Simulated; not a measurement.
# The antisite Mg_Sc in MgSc2S4 (Fd-3m) at charge −1

One charge state (−1) of a antisite in MgSc2S4 (Fd-3m), run in a cell of 56 host atoms with 1 Sc taken out and 1 Mg put in.

Calculated with an electronic-structure code; plane-wave PAW DFT, PBEsol; relaxation and single points of a defect supercell at fixed charge in a uniform background.

### Step 1. Starting point

The cell holds 56 atoms: 9 Mg, 15 Sc and 32 S. Cell: a = 10.581 Å, b = 10.581 Å, c = 10.581 Å, α = 90.0°, β = 90.0°, γ = 90.0°. It derives from MgSc2S4 (space group Fd-3m). Nearest the centre at fractional (0.625, 0.375, 0.375): Mg23 at 0.00 Å, S31 at 2.56 Å, S51 at 2.56 Å, S41 at 2.56 Å, S40 at 2.56 Å, S47 at 2.56 Å, S55 at 2.56 Å, Sc13 at 3.74 Å. The cell carries charge −1.

The host's dielectric constants go in as inputs: 6.61 for the electrons alone, 15.67 with the ions, from a response run on this crystal (DFPT, PBEsol) at that run's own cell.

The cell's shortest repeat is 10.6 Å.

### Step 2. Relaxation, PBEsol

Random displacements of about 0.05 Å break the site symmetry at the start, so that the relaxation can reach a distorted minimum if there is one. Forces are taken at the zone centre alone. The cell holds 1 electron more than the neutral one, with a uniform background that keeps it neutral on the whole.

Contents of qm1.relax_smeared/input.yaml:

```yaml
crystal:
  lattice:
    - [10.58071308, 0.0, 0.0]
    - [0.0, 10.58071308, 0.0]
    - [0.0, 0.0, 10.58071308]
  atoms:
    - { symbol: Mg, position: [0.0, 0.0, 0.0] }
    - { symbol: Mg, position: [0.0, 0.5, 0.5] }
    - { symbol: Mg, position: [0.5, 0.0, 0.5] }
    - { symbol: Mg, position: [0.5, 0.5, 0.0] }
    - { symbol: Mg, position: [0.25, 0.25, 0.25] }
    - { symbol: Mg, position: [0.25, 0.75, 0.75] }
    - { symbol: Mg, position: [0.75, 0.25, 0.75] }
    - { symbol: Mg, position: [0.75, 0.75, 0.25] }
    - { symbol: Sc, position: [0.125, 0.125, 0.625] }
    - { symbol: Sc, position: [0.125, 0.625, 0.125] }
    - { symbol: Sc, position: [0.625, 0.125, 0.125] }
    - { symbol: Sc, position: [0.625, 0.625, 0.625] }
    - { symbol: Sc, position: [0.375, 0.375, 0.625] }
    - { symbol: Sc, position: [0.375, 0.875, 0.125] }
    - { symbol: Sc, position: [0.875, 0.375, 0.125] }
    - { symbol: Sc, position: [0.875, 0.875, 0.625] }
    - { symbol: Sc, position: [0.375, 0.125, 0.875] }
    - { symbol: Sc, position: [0.375, 0.625, 0.375] }
    - { symbol: Sc, position: [0.875, 0.125, 0.375] }
    - { symbol: Sc, position: [0.875, 0.625, 0.875] }
    - { symbol: Sc, position: [0.125, 0.375, 0.875] }
    - { symbol: Sc, position: [0.125, 0.875, 0.375] }
    - { symbol: Mg, position: [0.625, 0.375, 0.375] }
    - { symbol: Sc, position: [0.625, 0.875, 0.875] }
    - { symbol: S, position: [0.38308278, 0.11691722, 0.11691722] }
    - { symbol: S, position: [0.38308278, 0.61691722, 0.61691722] }
    - { symbol: S, position: [0.88308278, 0.11691722, 0.61691722] }
    - { symbol: S, position: [0.88308278, 0.61691722, 0.11691722] }
    - { symbol: S, position: [0.36691722, 0.36691722, 0.86691722] }
    - { symbol: S, position: [0.36691722, 0.86691722, 0.36691722] }
    - { symbol: S, position: [0.86691722, 0.36691722, 0.36691722] }
    - { symbol: S, position: [0.86691722, 0.86691722, 0.86691722] }
    - { symbol: S, position: [0.36691722, 0.13308278, 0.63308278] }
    - { symbol: S, position: [0.36691722, 0.63308278, 0.13308278] }
    - { symbol: S, position: [0.86691722, 0.13308278, 0.13308278] }
    - { symbol: S, position: [0.86691722, 0.63308278, 0.63308278] }
    - { symbol: S, position: [0.11691722, 0.11691722, 0.38308278] }
    - { symbol: S, position: [0.11691722, 0.61691722, 0.88308278] }
    - { symbol: S, position: [0.61691722, 0.11691722, 0.88308278] }
    - { symbol: S, position: [0.61691722, 0.61691722, 0.38308278] }
    - { symbol: S, position: [0.38308278, 0.38308278, 0.38308278] }
    - { symbol: S, position: [0.38308278, 0.88308278, 0.88308278] }
    - { symbol: S, position: [0.88308278, 0.38308278, 0.88308278] }
    - { symbol: S, position: [0.88308278, 0.88308278, 0.38308278] }
    - { symbol: S, position: [0.13308278, 0.36691722, 0.63308278] }
    - { symbol: S, position: [0.13308278, 0.86691722, 0.13308278] }
    - { symbol: S, position: [0.63308278, 0.36691722, 0.13308278] }
    - { symbol: S, position: [0.63308278, 0.86691722, 0.63308278] }
    - { symbol: S, position: [0.13308278, 0.13308278, 0.86691722] }
    - { symbol: S, position: [0.13308278, 0.63308278, 0.36691722] }
    - { symbol: S, position: [0.63308278, 0.13308278, 0.36691722] }
    - { symbol: S, position: [0.63308278, 0.63308278, 0.86691722] }
    - { symbol: S, position: [0.11691722, 0.38308278, 0.11691722] }
    - { symbol: S, position: [0.11691722, 0.88308278, 0.61691722] }
    - { symbol: S, position: [0.61691722, 0.38308278, 0.61691722] }
    - { symbol: S, position: [0.61691722, 0.88308278, 0.11691722] }
  host:
    repeats: [1, 1, 1]
    atoms:
      - { symbol: Mg, position: [0.0, 0.0, 0.0] }
      - { symbol: Mg, position: [0.0, 0.5, 0.5] }
      # ... 54 more atoms of the perfect host
total_charge: -1
basis:
  ecutwfc: 420
  xc_grid: 2
hamiltonian:
  xc: pbesol
kpoints:
  mp_grid: { grid: [1, 1, 1] }
scf:
  occupations: { method: fermi_dirac, width: 0.01 }
  max_iter: 100
output:
  forces: true
  charged_corrections:
    epsilon: 6.61
    static_epsilon: 15.67
    defect_position: [0.625, 0.375, 0.375]
relax:
  f_tol: 0.01
  max_steps: 80
  random_displacement: { amplitude: 0.05, seed: 7259 }
checkpoint:
  write: "../qm1.relax_smeared.run"
  compress: false
  write_wavefunctions: true
  write_every: 100000
```

Launch:

```
$ dft run input.yaml --threads 4 --pin off --max-ram 7536MiB --backend cpu --events-out ev --progress --plain --runs-dir out
```

Numbers of over 12 decimals in the logs are rounded to 6 here.

The log of the run:

```text
[... repeated set-up lines and file paths are left out, and long positions are rounded to six places ...]
Engine: dft, aarch64-unknown-linux-gnu
Pseudopotentials: kind: paw
Pseudopotential: Mg, paw, valence charge 10, recommended cutoff 420 eV (normal), Mg.paw
Pseudopotential: Sc, paw, valence charge 11, recommended cutoff 420 eV (normal), Sc.paw
Pseudopotential: S, paw, valence charge 6, recommended cutoff 420 eV (normal), S.paw
Functional definition: PBEsol
  exchange = pbesol_x
  correlation = pbesol_c
Crystal: 56 atoms, lattice volume = 1184.527 Å³
Basis set: ecut = 420 eV, 23031 PW (Γ), exchange–correlation on 144×144×144 points (8 copies of the dense FFT grid, shifted against one another)
Bands: 280, of which v1, the nominal top of the filled ones, is band 224 counted from 1 (223 counted from 0)
Symmetry: 1 space group operations
k-points: 1
Non-local potential: Mg, projectors of the file, l = 0: 3, l = 1: 2, l = 2: 1
Non-local potential: Sc, projectors of the file, l = 0: 3, l = 1: 2, l = 2: 3, l = 3: 1
Non-local potential: S, projectors of the file, l = 0: 2, l = 1: 2, l = 2: 2
PAW form: soft (Blöchl's): semilocal exchange-correlation on the pseudo side does not see the compensation charge
PAW frozen core: Mg, regenerated for the run's functional, and the local potential with it (the file was generated under x = pbe(κ = 0.804, μ = 0.219515), c = pbe(β = 0.066725))
PAW frozen core: Sc, regenerated for the run's functional, and the local potential with it (the file was generated under x = pbe(κ = 0.804, μ = 0.219515), c = pbe(β = 0.066725))
PAW frozen core: S, regenerated for the run's functional, and the local potential with it (the file was generated under x = pbe(κ = 0.804, μ = 0.219515), c = pbe(β = 0.066725))
PAW one-centre angular grid: Mg, 110 points (default); XC on 64 Gauss nodes
PAW one-centre angular grid: Sc, 590 points (default); XC on 64 Gauss nodes
PAW one-centre angular grid: S, 110 points (default); XC on 64 Gauss nodes
Initial density: superposition of atomic densities (neutral atoms scaled as one to the charged cell's electrons: chi_scale 0, normalization atom), corrected by the library's trained network
Initial wavefunctions: pseudopotential atomic-orbital guess
Functional: x = pbesol(κ = 0.804, μ = 0.123457), c = pbesol(β = 0.046)
SCF iter   1: F=—  HF=-77287.579022 eV  |F-HF|=—  |Δ(HF+E_count)|=         —  Δρ=5.78e-3  dr2=3.88e-1  ethr=1.77e-3  ⟨swp⟩=6.0  Hψ=1140  notcnv=0  defer=11
preconditioner: auto → Resta (q_TF=auto, 2.320 Å⁻¹)  ε∞=6.2  [insulator: Δε(μ)=1.407 eV  Ē_g=7.571 eV  σ=0.010 eV  W_gap=1.00  n_scr=250 (ndim 8)  ℏωp=17.3 eV  f_vac=0.022  D(μ)=0.00/eV (n_scr^D=0)  ε∞_Penn≈6.2]
SCF iter   2: F=—  HF=-77287.453148 eV  |F-HF|=—  |Δ(HF+E_count)|=   1.26e-1  Δρ=2.59e-3  dr2=9.71e-2  ethr=8.66e-5  ⟨swp⟩=3.0  Hψ=552  notcnv=0  defer=47
SCF iter   3: F=—  HF=-77287.424635 eV  |F-HF|=—  |Δ(HF+E_count)|=   2.85e-2  Δρ=6.72e-4  dr2=8.30e-3  ethr=2.17e-5  ⟨swp⟩=2.0  Hψ=370  notcnv=0  defer=47
SCF iter   4: F=—  HF=-77287.423533 eV  |F-HF|=—  |Δ(HF+E_count)|=   1.10e-3  Δρ=2.58e-4  dr2=1.11e-3  ethr=1.85e-6  ⟨swp⟩=2.0  Hψ=410  notcnv=0  defer=47
SCF iter   5: F=—  HF=-77287.424350 eV  |F-HF|=—  |Δ(HF+E_count)|=   8.18e-4  Δρ=6.76e-5  dr2=9.00e-5  ethr=2.47e-7  ⟨swp⟩=2.0  Hψ=415  notcnv=0  defer=47
SCF iter   6: F=—  HF=-77287.424404 eV  |F-HF|=—  |Δ(HF+E_count)|=   5.32e-5  Δρ=2.22e-5  dr2=8.94e-6  ethr=2.01e-8  ⟨swp⟩=2.0  Hψ=457  notcnv=0  defer=47
SCF iter   7: F=-77287.424412 eV  HF=-77287.424412 eV  |F-HF|=1.40e-7  |Δ(HF+E_count)|=   7.95e-6  Δρ=9.27e-6  dr2=1.71e-6  ethr=5.58e-10  ⟨swp⟩=4.0  Hψ=902  notcnv=0
SCF 1 converged in 7 iterations: F = -77287.424412 eV  dr2 = 1.71e-6
  greatest PAW one-centre occupation: 1.000 electrons in one spin orbital (limit 2), on the Mg atom at site 3 (counted from 0), in its partial waves of l = 0
relax step   1: F+E_penalty+E_count = -77287.42441178 eV  Δ(F+E_penalty+E_count) = +0.000e0 eV  max|allowed force component| = 6.955e-1 eV/Å  Δτ_max = 0.0000 Å  (7 SCF iters, dr2 threshold 2.50e-6 eV, accepted)
[... the SCF cycles and remarks between the steps are left out from here to the last step ...]
relax step   2: F+E_penalty+E_count = -77287.92989247 eV  Δ(F+E_penalty+E_count) = -5.055e-1 eV  max|allowed force component| = 2.608e-1 eV/Å  Δτ_max = 0.1157 Å  (6 SCF iters, dr2 threshold 3.02e-5 eV, accepted)
relax step   3: F+E_penalty+E_count = -77288.05245727 eV  Δ(F+E_penalty+E_count) = -1.226e-1 eV  max|allowed force component| = 5.826e-2 eV/Å  Δτ_max = 0.0708 Å  (6 SCF iters, dr2 threshold 4.25e-6 eV, accepted)
relax step   4: F+E_penalty+E_count = -77288.05551247 eV  Δ(F+E_penalty+E_count) = -3.055e-3 eV  max|allowed force component| = 4.325e-3 eV/Å  Δτ_max = 0.0139 Å  (6 SCF iters, dr2 threshold 2.12e-7 eV, accepted)
iter 1 solved again at ethr=1.79e-11 eV; its pass at ethr=3.10e-3 eV (dr2=8.04e-8 eV) is discarded
SCF iter   1: F=—  HF=-77288.056676 eV  |F-HF|=—  |Δ(HF+E_count)|=         —  Δρ=2.94e-6  dr2=8.79e-8  ethr=1.79e-11  ⟨swp⟩=3.0  Hψ=991  notcnv=0  defer=47
SCF iter   2: F=—  HF=-77288.055512 eV  |F-HF|=—  |Δ(HF+E_count)|=   1.16e-3  Δρ=1.50e-6  dr2=4.06e-8  ethr=1.79e-11  ⟨swp⟩=5.0  Hψ=909  notcnv=0
SCF iter   3: F=-77288.055512 eV  HF=-77288.055512 eV  |F-HF|=5.06e-9  |Δ(HF+E_count)|=   2.10e-9  Δρ=8.75e-7  dr2=1.46e-8  ethr=9.06e-12  ⟨swp⟩=2.0  Hψ=733  notcnv=0
SCF 5 converged in 3 iterations: F = -77288.055512 eV  dr2 = 1.46e-8
relax step   5: F+E_penalty+E_count = -77288.05551249 eV  Δ(F+E_penalty+E_count) = -1.673e-8 eV  max|allowed force component| = 4.328e-3 eV/Å  Δτ_max = 0.0000 Å  (3 SCF iters, accepted)
NSCF: frozen V_eff on 1 k-points
the band table was solved once a step of the walk had ended and its energy, with any forces and stress, was formed, with the checks that follow a solve (1044 applications of the Hamiltonian). They found nothing against the state; [...]
SCF converged after 3 iterations
Free energy (F): -77288.055512 eV
Harris-Foulkes:  -77288.055512 eV  (|F-HF|=5.06e-9)
Internal energy: -77288.055512 eV  (E = F + TS)
E sigma→0 (E₀):  -77288.055512 eV
Fermi energy:    6.593638 eV
--- Per-component energies (eV) ---
  E_band       = -5993.607186
  E_kinetic    = 8075.117440
  E_local      = -34205.944813  (includes V_loc(G=0)·N_el)
  E_nonlocal   = 2990.878537
  E_hartree    = 12192.559633
  E_xc         = -4933.140181
  E_vxc        = -5123.029532  (∫ρ·V_xc dr)
  E_paw        = -35191.889959  (= ΣΔE_a)
  E_vpaw       = -2115.752108  (= ΣTr[D̂ρ^β])
  E_aug_tail   = 0.000180  (compensation charges beyond the density's cutoff)
  E_ewald      = -26220.083863
  E_core_change = 4.447514  (= ΣΔE_core)
  E_smearing   = -0.000000  (= −TS)
  E_closure    = -0.000000  (closes the sum)
  E_deformation_potential = -13.357006  (in the stress; not in F)
  Σ components = -77288.055512   (vs F -77288.055512, Δ=0.00e0)
--- Forces (eV/Å), atoms counted from 1 ---
  atom   1  Mg     0.00158990    -0.00166698    -0.00432755
  atom   2  Mg    -0.00060998    -0.00217627    -0.00217342
  [... 8 atoms left out ...]
  atom  11  Sc     0.00049626    -0.00179522    -0.00142936
  [... 1 atom left out ...]
  atom  13  Sc    -0.00078685     0.00158074     0.00002776
  [... 4 atoms left out ...]
  atom  18  Sc    -0.00194653     0.00068554     0.00082635
  [... 4 atoms left out ...]
  atom  23  Mg    -0.00145877     0.00144263     0.00040879
  [... 7 atoms left out ...]
  atom  31  S      0.00064938     0.00270372     0.00060540
  [... 8 atoms left out ...]
  atom  40  S      0.00089263    -0.00228689    -0.00192581
  atom  41  S     -0.00174354    -0.00000617    -0.00136161
  [... 5 atoms left out ...]
  atom  47  S     -0.00100479     0.00174612     0.00045355
  [... 3 atoms left out ...]
  atom  51  S     -0.00180148     0.00165901     0.00033074
  [... 3 atoms left out ...]
  atom  55  S      0.00149447    -0.00093083     0.00173516
  [... 1 atom left out ...]
  max |Σ_I F_I| component: 1.18e-5 eV/Å
--- Charged-cell corrections in eV (Makov–Payne, q = -1.000 e, ε = 15.670) ---
  F (periodic)     = -77288.055512  (uncorrected; the corrections below are reported, never added to it)
  E_corr1          = +0.123209  (monopole, q²α_M/2εL)
  F Makov-Payne    = -77287.932303  (F + E_corr1; no measured alignment; for a localised charge, not one spread in a band: unchecked)
  no potential alignment in this run, which stands beside a crystal: run the host's input off dft write-host-input, and read the two finished runs by dft place-levels (neither reads a slab, a wire or a sheet, whose cell leaves a vacuum)
--- Band table (eV) ---
  k-point 0: bands = ["-68.6254", "-68.6253", "-68.5435", "-68.5428", [... 272 left out ...] "9.6942", "9.6943", "9.7609", "10.0004"]
--- Relaxed structure (5 steps of the walk, 5 accepted, 0 SCFs on fresh bases) ---
  F+E_penalty+E_count = -77288.05551249 eV   max|allowed force component| = 4.328e-3 eV/Å
  atoms:
    - { symbol: Mg, position: [0.000362, 0.000334, 0.000182] }
    - { symbol: Mg, position: [0.001345, 0.498682, 0.498486] }
    [... 8 atoms left out ...]
    - { symbol: Sc, position: [0.624910, 0.127606, 0.127355] }
    [... 1 atom left out ...]
    - { symbol: Sc, position: [0.377971, 0.374371, 0.622406] }
    [... 4 atoms left out ...]
    - { symbol: Sc, position: [0.378020, 0.622647, 0.374276] }
    [... 4 atoms left out ...]
    - { symbol: Mg, position: [0.625653, 0.375072, 0.374895] }
    [... 7 atoms left out ...]
    - { symbol: S, position: [0.870825, 0.366299, 0.366189] }
    [... 8 atoms left out ...]
    - { symbol: S, position: [0.616811, 0.620384, 0.383686] }
    - { symbol: S, position: [0.380428, 0.383820, 0.383603] }
    [... 5 atoms left out ...]
    - { symbol: S, position: [0.634309, 0.366397, 0.129651] }
    [... 3 atoms left out ...]
    - { symbol: S, position: [0.634341, 0.129812, 0.366157] }
    [... 3 atoms left out ...]
    - { symbol: S, position: [0.616796, 0.383824, 0.620078] }
    [... 1 atom left out ...]
```

The job ended after 30 s (4 threads of Arm Neoverse V2, shared host; peak memory 1.3 GiB).

The steps of the relaxation:

| step | energy less that of the first step (eV) | largest force component (eV/Å) |
| --- | --- | --- |
| 1 | 0.0000 | 0.6955 |
| 2 | -0.5055 | 0.2608 |
| 3 | -0.6280 | 0.0583 |
| 4 | -0.6311 | 0.0043 |
| 5 | -0.6311 | 0.0043 |

The atoms that moved most (Å, from the sites as typed, ahead of the random displacement, the mean shift of all atoms taken out):

| atom | dx | dy | dz | length |
| --- | --- | --- | --- | --- |
| Sc13 | 0.026 | -0.008 | -0.027 | 0.038 |
| Sc11 | -0.007 | 0.026 | 0.026 | 0.038 |
| Sc18 | 0.026 | -0.026 | -0.007 | 0.037 |
| S51 | 0.007 | -0.036 | -0.007 | 0.037 |
| Sc15 | -0.026 | 0.007 | 0.026 | 0.037 |
| Sc12 | 0.006 | -0.026 | -0.026 | 0.037 |
| S31 | 0.035 | -0.008 | -0.007 | 0.037 |
| S40 | -0.007 | 0.036 | 0.007 | 0.037 |

The largest force component ends at 0.0043 eV/Å, within the tolerance of 0.01 eV/Å. The energy fell by 0.63 eV, counted from the randomly displaced start.

Neighbours of Mg23 at the end:

| atom | distance (Å) |
| --- | --- |
| S31 | 2.597 |
| S55 | 2.598 |
| S41 | 2.598 |
| S47 | 2.598 |
| S51 | 2.598 |
| S40 | 2.599 |
| Sc15 | 3.703 |
| Sc11 | 3.703 |
| Sc19 | 3.704 |
| Sc12 | 3.705 |
| Sc13 | 3.705 |
| Sc18 | 3.705 |

[end of part 1 of 2]

[Logs are printed without paths, hosts, clocks, repeated set-up lines and the standing remarks that a program may print on its own settings, such as how far it seeks lower states.]

[Hosts, paths, dates, database ids (printed as entryN), source tags and the programs' standing remarks are cut or masked in the printed files.]

[A defect's name tells the site on which it was built; relaxed atoms can leave that site.]

[For some hosts the program warned that the k-mesh of the response run may be too coarse for force constants and the static dielectric constant; such warnings are not shown here.]
